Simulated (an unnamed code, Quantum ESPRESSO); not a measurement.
# Monolayer T-MoS2: surface electronic structure, part 4 of 5

Aim: the bands that angle-resolved photoemission would see on monolayer T-MoS2, and the vacuum level.

The unnamed code and Quantum ESPRESSO 7.5; DFT, PBEsol, plane-wave PAW, default files, scalar-relativistic (the session's first sound run).

So far, work function, upper face (eV): 5.12 in steps 3, 4 and 6.

## Step 7: Projected DOS and spectra

Level of this step: DFT, PBEsol, plane waves, ultrasoft GBRV pseudopotentials, scalar-relativistic (Quantum ESPRESSO).

projwfc.x splits the states by atom and shell, which the spectra need, since each shell has its own cross section.

File projwfc.in:

```
&projwfc
  prefix = 'pes'
  outdir = './tmp'
  filpdos = 'pes'
  ngauss = 0
  degauss = 0.00882
  DeltaE = 0.05
  Emin = -29.58
  Emax = 12.42
/
```

Command:

```sh
$ OMP_NUM_THREADS=1 mpirun -n 4 projwfc.x -in projwfc.in > projwfc.out
```

What it wrote:

```text
[banner, memory and clock lines left out]
Program PROJWFC v.7.5 starts

          URL

     ./tmp/pes.save/

     IMPORTANT: XC functional enforced from input :
     Exchange-correlation= PBESOL
                           (   1   4  10   8   0   0   0)
     Any further DFT definition will be discarded
     Please, verify this is what you really want

     negative rho (up, down):  2.615E-03 0.000E+00

     Gaussian broadening (read from input): ngauss,degauss=   0    0.008820

     Calling projwave ....
     one sub-group per band group will be used

     linear algebra parallelized on   4 procs

  Problem Sizes
  natomwfc =           21
  nx       =           11
  nbnd     =           21
  nkstot   =           19
  npwx     =         1150
  nkb      =           54

     Atomic states used for projection
     (read from pseudopotential files):

     state #   1: atom   1 (S  ), wfc  1 (l=0 m= 1)
     state #   2: atom   1 (S  ), wfc  2 (l=1 m= 1)
     state #   3: atom   1 (S  ), wfc  2 (l=1 m= 2)
     state #   4: atom   1 (S  ), wfc  2 (l=1 m= 3)
     state #   5: atom   2 (Mo ), wfc  1 (l=0 m= 1)
     state #   6: atom   2 (Mo ), wfc  2 (l=1 m= 1)
     state #   7: atom   2 (Mo ), wfc  2 (l=1 m= 2)
     state #   8: atom   2 (Mo ), wfc  2 (l=1 m= 3)
     state #   9: atom   2 (Mo ), wfc  3 (l=2 m= 1)
     state #  10: atom   2 (Mo ), wfc  3 (l=2 m= 2)
     state #  11: atom   2 (Mo ), wfc  3 (l=2 m= 3)
     state #  12: atom   2 (Mo ), wfc  3 (l=2 m= 4)
     state #  13: atom   2 (Mo ), wfc  3 (l=2 m= 5)
     state #  14: atom   2 (Mo ), wfc  4 (l=0 m= 1)
     state #  15: atom   2 (Mo ), wfc  5 (l=1 m= 1)
     state #  16: atom   2 (Mo ), wfc  5 (l=1 m= 2)
     state #  17: atom   2 (Mo ), wfc  5 (l=1 m= 3)
     state #  18: atom   3 (S  ), wfc  1 (l=0 m= 1)
     state #  19: atom   3 (S  ), wfc  2 (l=1 m= 1)
     state #  20: atom   3 (S  ), wfc  2 (l=1 m= 2)
     state #  21: atom   3 (S  ), wfc  2 (l=1 m= 3)

 k =   0.0000000000  0.0000000000  0.0000000000
==== e(   1) =   -61.29848 eV ====
     psi = 0.963*[#   5]+0.014*[#  14]+0.009*[#   2]+0.009*[#  19]+0.002*[#   9]
          +0.002*[#   1]+0.002*[#  18]
    |psi|^2 = 1.000
==== e(   2) =   -35.37815 eV ====
     psi = 0.974*[#   6]+0.009*[#  15]+0.004*[#   1]+0.004*[#   2]+0.004*[#  18]
          +0.004*[#  19]
    |psi|^2 = 1.000
==== e(   3) =   -35.29519 eV ====
     psi = 0.486*[#   7]+0.486*[#   8]+0.013*[#  16]+0.013*[#  17]
    |psi|^2 = 1.000
==== e(   4) =   -35.29519 eV ====
     psi = 0.486*[#   7]+0.486*[#   8]+0.013*[#  16]+0.013*[#  17]
    |psi|^2 = 1.000
==== e(   5) =   -14.51156 eV ====
     psi = 0.408*[#  14]+0.281*[#   1]+0.281*[#  18]+0.017*[#   5]+0.005*[#   2]
          +0.005*[#  19]+0.001*[#   9]
    |psi|^2 = 1.000
==== e(   6) =   -13.30644 eV ====
     psi = 0.399*[#  15]+0.290*[#   1]+0.290*[#  18]+0.018*[#   6]
    |psi|^2 = 0.999
==== e(   7) =    -6.06392 eV ====
     psi = 0.316*[#   9]+0.263*[#   2]+0.263*[#  19]+0.049*[#  14]+0.040*[#   1]
          +0.040*[#  18]+0.018*[#   5]
    |psi|^2 = 0.988
==== e(   8) =    -3.53561 eV ====
     psi = 0.254*[#  12]+0.254*[#  13]+0.085*[#   3]+0.085*[#   4]+0.085*[#  20]
          +0.085*[#  21]+0.071*[#  10]+0.071*[#  11]
    |psi|^2 = 0.990
==== e(   9) =    -3.53561 eV ====
     psi = 0.254*[#  12]+0.254*[#  13]+0.085*[#   3]+0.085*[#   4]+0.085*[#  20]
          +0.085*[#  21]+0.071*[#  10]+0.071*[#  11]
    |psi|^2 = 0.990
==== e(  10) =    -2.57665 eV ====
     psi = 0.482*[#   2]+0.482*[#  19]+0.019*[#  15]+0.006*[#   6]
    |psi|^2 = 0.991
==== e(  11) =    -0.53622 eV ====
     psi = 0.325*[#  10]+0.325*[#  11]+0.153*[#  12]+0.153*[#  13]+0.006*[#   3]
          +0.006*[#   4]+0.006*[#  20]+0.006*[#  21]
    |psi|^2 = 0.979
==== e(  12) =    -0.53622 eV ====
     psi = 0.325*[#  10]+0.325*[#  11]+0.153*[#  12]+0.153*[#  13]+0.006*[#   3]
          +0.006*[#   4]+0.006*[#  20]+0.006*[#  21]
    |psi|^2 = 0.979
==== e(  13) =    -0.50414 eV ====
     psi = 0.621*[#   9]+0.170*[#   2]+0.170*[#  19]+0.007*[#   1]+0.007*[#  18]
          +0.002*[#   5]
    |psi|^2 = 0.976
==== e(  14) =     0.21510 eV ====
     psi = 0.244*[#   3]+0.244*[#   4]+0.244*[#  20]+0.244*[#  21]+0.005*[#  16]
          +0.005*[#  17]
    |psi|^2 = 0.988
==== e(  15) =     0.21510 eV ====
     psi = 0.244*[#   3]+0.244*[#   4]+0.244*[#  20]+0.244*[#  21]+0.005*[#  16]
          +0.005*[#  17]
    |psi|^2 = 0.988
==== e(  16) =     3.71275 eV ====
     psi = 0.158*[#   3]+0.158*[#   4]+0.158*[#  20]+0.158*[#  21]+0.090*[#  10]
          +0.090*[#  11]+0.085*[#  12]+0.085*[#  13]
    |psi|^2 = 0.981
[...]
psi = 0.158*[#   3]+0.158*[#   4]+0.158*[#  20]+0.158*[#  21]+0.090*[#  10]
          +0.090*[#  11]+0.085*[#  12]+0.085*[#  13]
[...]
psi = 0.034*[#  14]+0.012*[#   1]+0.012*[#  18]+0.010*[#   9]+0.003*[#   2]
          +0.003*[#  19]
[...]
psi = 0.045*[#  15]+0.013*[#   1]+0.013*[#  18]
[...]
psi = 0.116*[#  14]+0.039*[#   1]+0.039*[#  18]+0.020*[#   9]+0.011*[#   2]
          +0.011*[#  19]
[...]
psi = 0.077*[#  15]+0.033*[#   1]+0.033*[#  18]+0.005*[#   2]+0.005*[#  19]

[...]
k =   0.0000000000  0.0962250449  0.0000000000
[...]
+0.005*[#  14]+0.001*[#   9]
[...]
+0.004*[#  19]
[...]
psi = 0.486*[#   7]+0.486*[#   8]+0.012*[#  16]+0.012*[#  17]
[...]
+0.019*[#   5]+0.005*[#   2]+0.005*[#  19]+0.002*[#   9]+0.001*[#   3]
          +0.001*[#   4]+0.001*[#  20]+0.001*[#  21]
[...]
+0.004*[#  11]+0.001*[#   2]+0.001*[#  19]
[...]
+0.039*[#  18]+0.017*[#   5]+0.002*[#  16]+0.002*[#  17]
[...]
+0.068*[#   4]+0.068*[#  20]+0.068*[#  21]+0.062*[#  10]+0.062*[#  11]
          +0.017*[#  15]+0.001*[#  16]+0.001*[#  17]
[...]
+0.089*[#  21]+0.082*[#  10]+0.082*[#  11]+0.002*[#  16]+0.002*[#  17]

[...]
+0.022*[#   4]+0.022*[#  20]+0.022*[#  21]+0.007*[#  15]+0.006*[#   6]

[...]
+0.099*[#  21]+0.068*[#   9]+0.056*[#  12]+0.056*[#  13]+0.023*[#   2]
          +0.023*[#  19]+0.010*[#   1]+0.010*[#  18]+0.007*[#  14]+0.003*[#  16]
          +0.003*[#  17]
[...]
+0.072*[#   4]+0.072*[#  20]+0.072*[#  21]+0.003*[#  16]+0.003*[#  17]

[...]
+0.036*[#  12]+0.036*[#  13]+0.006*[#   1]+0.006*[#  18]+0.005*[#   3]
          +0.005*[#   4]+0.005*[#  20]+0.005*[#  21]+0.003*[#  16]+0.003*[#  17]

[...]
+0.001*[#   1]+0.001*[#  18]+0.001*[#   9]
[...]
+0.001*[#   4]+0.001*[#  20]+0.001*[#  21]
[...]
+0.002*[#   4]+0.002*[#  19]+0.002*[#  20]+0.002*[#  21]
[...]
+0.002*[#  19]+0.002*[#  14]
[...]
+0.004*[#   5]
[...]
+0.002*[#   5]
[...]
+0.002*[#  17]+0.002*[#  15]
[...]
+0.007*[#  15]+0.005*[#  14]
[...]
+0.001*[#   5]
[...]
+0.001*[#  20]+0.001*[#  21]
[...]
+0.003*[#  19]
[...]
+0.002*[#  11]
[...]
k =   0.0000000000  0.3849001795  0.0000000000
[...]
+0.003*[#  16]+0.003*[#  17]+0.002*[#   1]+0.002*[#  18]
[...]
+0.002*[#   4]+0.002*[#  20]+0.002*[#  21]
[...]
+0.002*[#   1]+0.002*[#  18]+0.001*[#   2]+0.001*[#  19]
[...]
+0.002*[#  16]+0.002*[#  17]+0.001*[#   6]
[...]
+0.003*[#  16]+0.003*[#  17]+0.001*[#   5]
[...]
+0.001*[#   5]
[...]
+0.001*[#   3]+0.001*[#   4]+0.001*[#  20]+0.001*[#  21]
[...]
k =   0.0000000000  0.4811252244  0.0000000000
[...]
+0.006*[#  17]+0.002*[#   1]+0.002*[#  18]+0.001*[#  14]
[...]
+0.005*[#   2]+0.005*[#  19]+0.002*[#   5]+0.001*[#   9]
[...]
+0.011*[#  18]+0.004*[#   6]+0.001*[#   7]+0.001*[#   8]
[...]
k =   0.0000000000 -0.5773502693  0.0000000000
[...]
+0.032*[#  13]+0.030*[#  14]+0.005*[#   2]+0.005*[#  19]
[...]
+0.007*[#   7]+0.007*[#   8]+0.002*[#   2]+0.002*[#  19]
[...]
+0.007*[#   1]+0.007*[#  18]+0.004*[#   7]+0.004*[#   8]
[...]
+0.005*[#   7]+0.005*[#   8]+0.002*[#   6]+0.002*[#  15]
[...]
psi = 0.478*[#  12]+0.478*[#  13]+0.021*[#  10]+0.021*[#  11]
[...]
k =   0.0833333333  0.1443375673  0.0000000000
[...]
psi = 0.002*[#  15]+0.002*[#  12]+0.002*[#  13]
[...]
k =   0.0833333333  0.2405626122  0.0000000000
[...]
k =   0.0833333333  0.3367876571  0.0000000000
[...]
k =   0.0833333333  0.4330127020  0.0000000000
[...]
k =   0.0833333333  0.5292377468  0.0000000000
[...]
k =   0.1666666667  0.2886751346  0.0000000000
[...]
k =   0.1666666667  0.3849001795  0.0000000000
[...]
k =   0.1666666667  0.4811252244  0.0000000000
[...]
k =   0.1666666667  0.5773502693  0.0000000000
[...]
+0.004*[#   7]+0.004*[#   8]+0.003*[#   6]
[...]
+0.013*[#   1]+0.013*[#  18]+0.009*[#  15]
[...]
k =   0.2500000000  0.4330127020  0.0000000000
[...]
+0.003*[#   4]+0.003*[#  20]+0.003*[#  21]
[...]
+0.001*[#   4]+0.001*[#  20]+0.001*[#  21]
[...]
+0.010*[#   1]+0.010*[#  18]+0.004*[#   5]
[...]
+0.002*[#  19]+0.001*[#   7]+0.001*[#   8]
[...]
k =   0.2500000000  0.5292377468  0.0000000000
[...]
+0.004*[#  21]+0.002*[#  16]+0.002*[#  17]
[...]
+0.001*[#  20]+0.001*[#  21]+0.001*[#  16]+0.001*[#  17]
[...]
+0.002*[#  20]+0.002*[#  21]+0.002*[#   1]+0.002*[#  18]
[...]
+0.004*[#  21]
[...]
+0.004*[#  19]+0.004*[#  15]+0.002*[#   7]+0.002*[#   8]
[...]
+0.004*[#  14]+0.004*[#  15]+0.003*[#   2]+0.003*[#  19]
[...]
+0.002*[#   8]+0.001*[#   1]+0.001*[#  18]
[...]
+0.001*[#   9]
[...]
k =   0.3333333333  0.5773502693  0.0000000000
[...]
+0.004*[#  21]
[...]
+0.001*[#  20]+0.001*[#  21]
[...]
+0.001*[#  20]+0.001*[#  21]
[...]
+0.004*[#  21]
[...]
+0.003*[#   7]+0.003*[#   8]
[...]
+0.003*[#   7]+0.003*[#   8]
[...]
+0.003*[#   7]+0.003*[#   8]+0.001*[#   1]+0.001*[#  18]
[...]
+0.003*[#   7]+0.003*[#   8]+0.001*[#   1]+0.001*[#  18]
[...]
+0.129*[#  14]+0.005*[#   5]
[...]
+0.003*[#   7]+0.003*[#   8]
[...]
+0.003*[#   7]+0.003*[#   8]
[...]
+0.009*[#   6]
[...]
psi = 0.225*[#  12]+0.225*[#  13]+0.095*[#  10]+0.095*[#  11]+0.060*[#   3]
          +0.060*[#   4]+0.060*[#  20]+0.060*[#  21]+0.051*[#   2]+0.051*[#  19]

[...]
==== e(  14) =     0.92159 eV ====
     psi = 0.225*[#  12]+0.225*[#  13]+0.095*[#  10]+0.095*[#  11]+0.060*[#   3]
          +0.060*[#   4]+0.060*[#  20]+0.060*[#  21]+0.051*[#   2]+0.051*[#  19]

    |psi|^2 = 0.984
==== e(  15) =     1.22627 eV ====
     psi = 0.807*[#   9]+0.058*[#  14]+0.029*[#   3]+0.029*[#   4]+0.029*[#  20]
          +0.029*[#  21]
    |psi|^2 = 0.979
==== e(  16) =     3.68148 eV ====
     psi = 0.161*[#  10]+0.161*[#  11]+0.115*[#   2]+0.115*[#  19]+0.091*[#  12]
          +0.091*[#  13]+0.028*[#   3]+0.028*[#   4]+0.028*[#  20]+0.028*[#  21]
          +0.020*[#   1]+0.020*[#  18]+0.006*[#  16]+0.006*[#  17]
    |psi|^2 = 0.897
==== e(  17) =     3.68148 eV ====
     psi = 0.161*[#  10]+0.161*[#  11]+0.115*[#   2]+0.115*[#  19]+0.091*[#  12]
          +0.091*[#  13]+0.028*[#   3]+0.028*[#   4]+0.028*[#  20]+0.028*[#  21]
          +0.020*[#   1]+0.020*[#  18]+0.006*[#  16]+0.006*[#  17]
    |psi|^2 = 0.897
==== e(  18) =     7.04363 eV ====
     psi = 0.341*[#  14]+0.028*[#   3]+0.028*[#   4]+0.028*[#  20]+0.028*[#  21]
          +0.016*[#   5]+0.011*[#   9]
    |psi|^2 = 0.480
==== e(  19) =     8.68462 eV ====
     psi = 0.209*[#  16]+0.209*[#  17]+0.030*[#  10]+0.030*[#  11]+0.025*[#   2]
          +0.025*[#  19]+0.024*[#   1]+0.024*[#  18]+0.010*[#  12]+0.010*[#  13]
          +0.002*[#   3]+0.002*[#   4]+0.002*[#  20]+0.002*[#  21]+0.001*[#   7]
          +0.001*[#   8]
    |psi|^2 = 0.608
==== e(  20) =     8.68463 eV ====
     psi = 0.210*[#  16]+0.210*[#  17]+0.030*[#  10]+0.030*[#  11]+0.025*[#   2]
          +0.025*[#  19]+0.024*[#   1]+0.024*[#  18]+0.010*[#  12]+0.010*[#  13]
          +0.002*[#   3]+0.002*[#   4]+0.002*[#  20]+0.002*[#  21]+0.001*[#   7]
          +0.001*[#   8]
    |psi|^2 = 0.608
==== e(  21) =     9.06178 eV ====
     psi = 0.003*[#  15]
    |psi|^2 = 0.003

Lowdin Charges:

     Atom #   1: total charge =   5.6763, s =  1.5702,
     Atom #   1: total charge =   5.6763, p =  4.1060, pz=  1.5139, px=  1.2961, py=  1.2961,
     Atom #   1: total charge =   5.6763, d =  0.0000, dz2=  0.0000, dxz=  0.0000, dyz=  0.0000, dx2-y2=  0.0000, dxy=  0.0000,
     Atom #   2: total charge =  14.4965, s =  2.3532,
     Atom #   2: total charge =  14.4965, p =  7.1465, pz=  2.4039, px=  2.3713, py=  2.3713,
     Atom #   2: total charge =  14.4965, d =  4.9969, dz2=  1.0698, dxz=  1.0167, dyz=  1.0167, dx2-y2=  0.9468, dxy=  0.9468,
     Atom #   3: total charge =   5.6763, s =  1.5702,
     Atom #   3: total charge =   5.6763, p =  4.1060, pz=  1.5139, px=  1.2961, py=  1.2961,
     Atom #   3: total charge =   5.6763, d =  0.0000, dz2=  0.0000, dxz=  0.0000, dyz=  0.0000, dx2-y2=  0.0000, dxy=  0.0000,
     Spilling Parameter:   0.0058
```

This step gave:

```
share of occupied states in no projected shell : 0.0079 of the occupied states in the window
DOS at the Fermi level                         : 1.860 states/eV/cell
```

This run's widths, added to any smearing of the DOS itself: Gaussian 0.6 eV, Lorentzian 0.05 eV plus 0.05 an eV of depth. Table of intensity by binding energy, zero at the Fermi level; values in % of the maximum within 13 eV:

| binding energy (eV) | 21.2 eV | 150 eV | 600 eV | 1486.7 eV | 5950 eV |
| --- | --- | --- | --- | --- | --- |
| -1.0 | 1.000 | 1.00 | 1.04 | 1.07 | 0.501 |
| -0.5 | 3.34 | 2.79 | 3.17 | 3.18 | 1.25 |
| 0.0 | 19.9 | 15.1 | 18.0 | 17.9 | 6.35 |
| 0.5 | 42.2 | 29.3 | 37.5 | 37.4 | 13.1 |
| 1.0 | 71.1 | 47.7 | 62.8 | 63.1 | 22.3 |
| 1.5 | 51.9 | 43.7 | 48.4 | 47.8 | 17.4 |
| 2.0 | 48.1 | 54.0 | 49.0 | 47.4 | 18.3 |
| 2.5 | 54.6 | 72.7 | 59.5 | 57.4 | 24.1 |
| 3.0 | 56.5 | 78.1 | 62.9 | 60.9 | 26.4 |
| 3.5 | 65.4 | 70.3 | 66.7 | 66.1 | 27.7 |
| 4.0 | 98.3 | 96.9 | 97.9 | 97.8 | 40.5 |
| 4.5 | 85.1 | 89.6 | 87.3 | 87.8 | 38.6 |
| 5.0 | 65.6 | 70.7 | 67.5 | 67.4 | 29.5 |
| 5.5 | 70.9 | 78.1 | 72.5 | 71.3 | 29.8 |
| 6.0 | 54.1 | 59.3 | 55.6 | 55.2 | 24.2 |
| 6.5 | 29.8 | 33.5 | 31.1 | 31.2 | 14.6 |
| 7.0 | 14.5 | 16.5 | 15.3 | 15.3 | 7.40 |
| 7.5 | 5.06 | 6.01 | 5.63 | 5.83 | 3.09 |
| 8.0 | 2.24 | 2.92 | 2.81 | 3.10 | 1.94 |
| 8.5 | 1.40 | 2.09 | 2.06 | 2.44 | 1.77 |
| 9.0 | 0.994 | 1.79 | 1.81 | 2.29 | 1.89 |
| 9.5 | 0.754 | 1.73 | 1.80 | 2.42 | 2.21 |
| 10.0 | 0.596 | 1.87 | 1.99 | 2.84 | 2.79 |
| 10.5 | 0.486 | 2.27 | 2.46 | 3.68 | 3.81 |
| 11.0 | 0.404 | 3.15 | 3.47 | 5.36 | 5.77 |
| 11.5 | - | 5.27 | 5.85 | 9.27 | 10.2 |
| 12.0 | - | 11.8 | 13.2 | 21.3 | 23.9 |
| 12.5 | - | 30.2 | 33.9 | 54.8 | 61.7 |
| 13.0 | - | 50.3 | 57.1 | 91.7 | 102 |
| 13.5 | - | 47.7 | 54.3 | 87.1 | 97.4 |
| 14.0 | - | 27.2 | 30.5 | 49.7 | 57.0 |
| 14.5 | - | 14.3 | 15.8 | 26.2 | 31.1 |
| 15.0 | - | 7.70 | 8.46 | 14.0 | 16.9 |
| 15.5 | - | 3.87 | 4.27 | 7.00 | 8.25 |
| 16.0 | - | 2.25 | 2.48 | 4.01 | 4.62 |
| 16.5 | - | 1.52 | 1.68 | 2.68 | 3.03 |

Spectra as before, but with a recipe of its own (widths, and in some runs the light), which changes peak heights and what is resolved: Gaussian 0.6 eV, Lorentzian 0.05 eV plus 0.05 times the binding energy, linear light, analyser at 54.7°, emission 0° from the normal, Fermi edge at 300 K; some photon energies differ too.

(Continued in part 5 of 5.)

[Logs are printed without paths, hosts, clocks, repeated set-up lines and the standing remarks that a program may print on its own settings, such as how far it seeks lower states.]

[Hosts, paths, dates, database ids (printed as entryN), source tags and the programs' standing remarks are cut or masked in the printed files.]

[Maps of the electrostatic potential energy from the unnamed code leave out the sawtooth potential of an applied field or a dipole correction, so their vacuum need not be flat; work functions include it.]
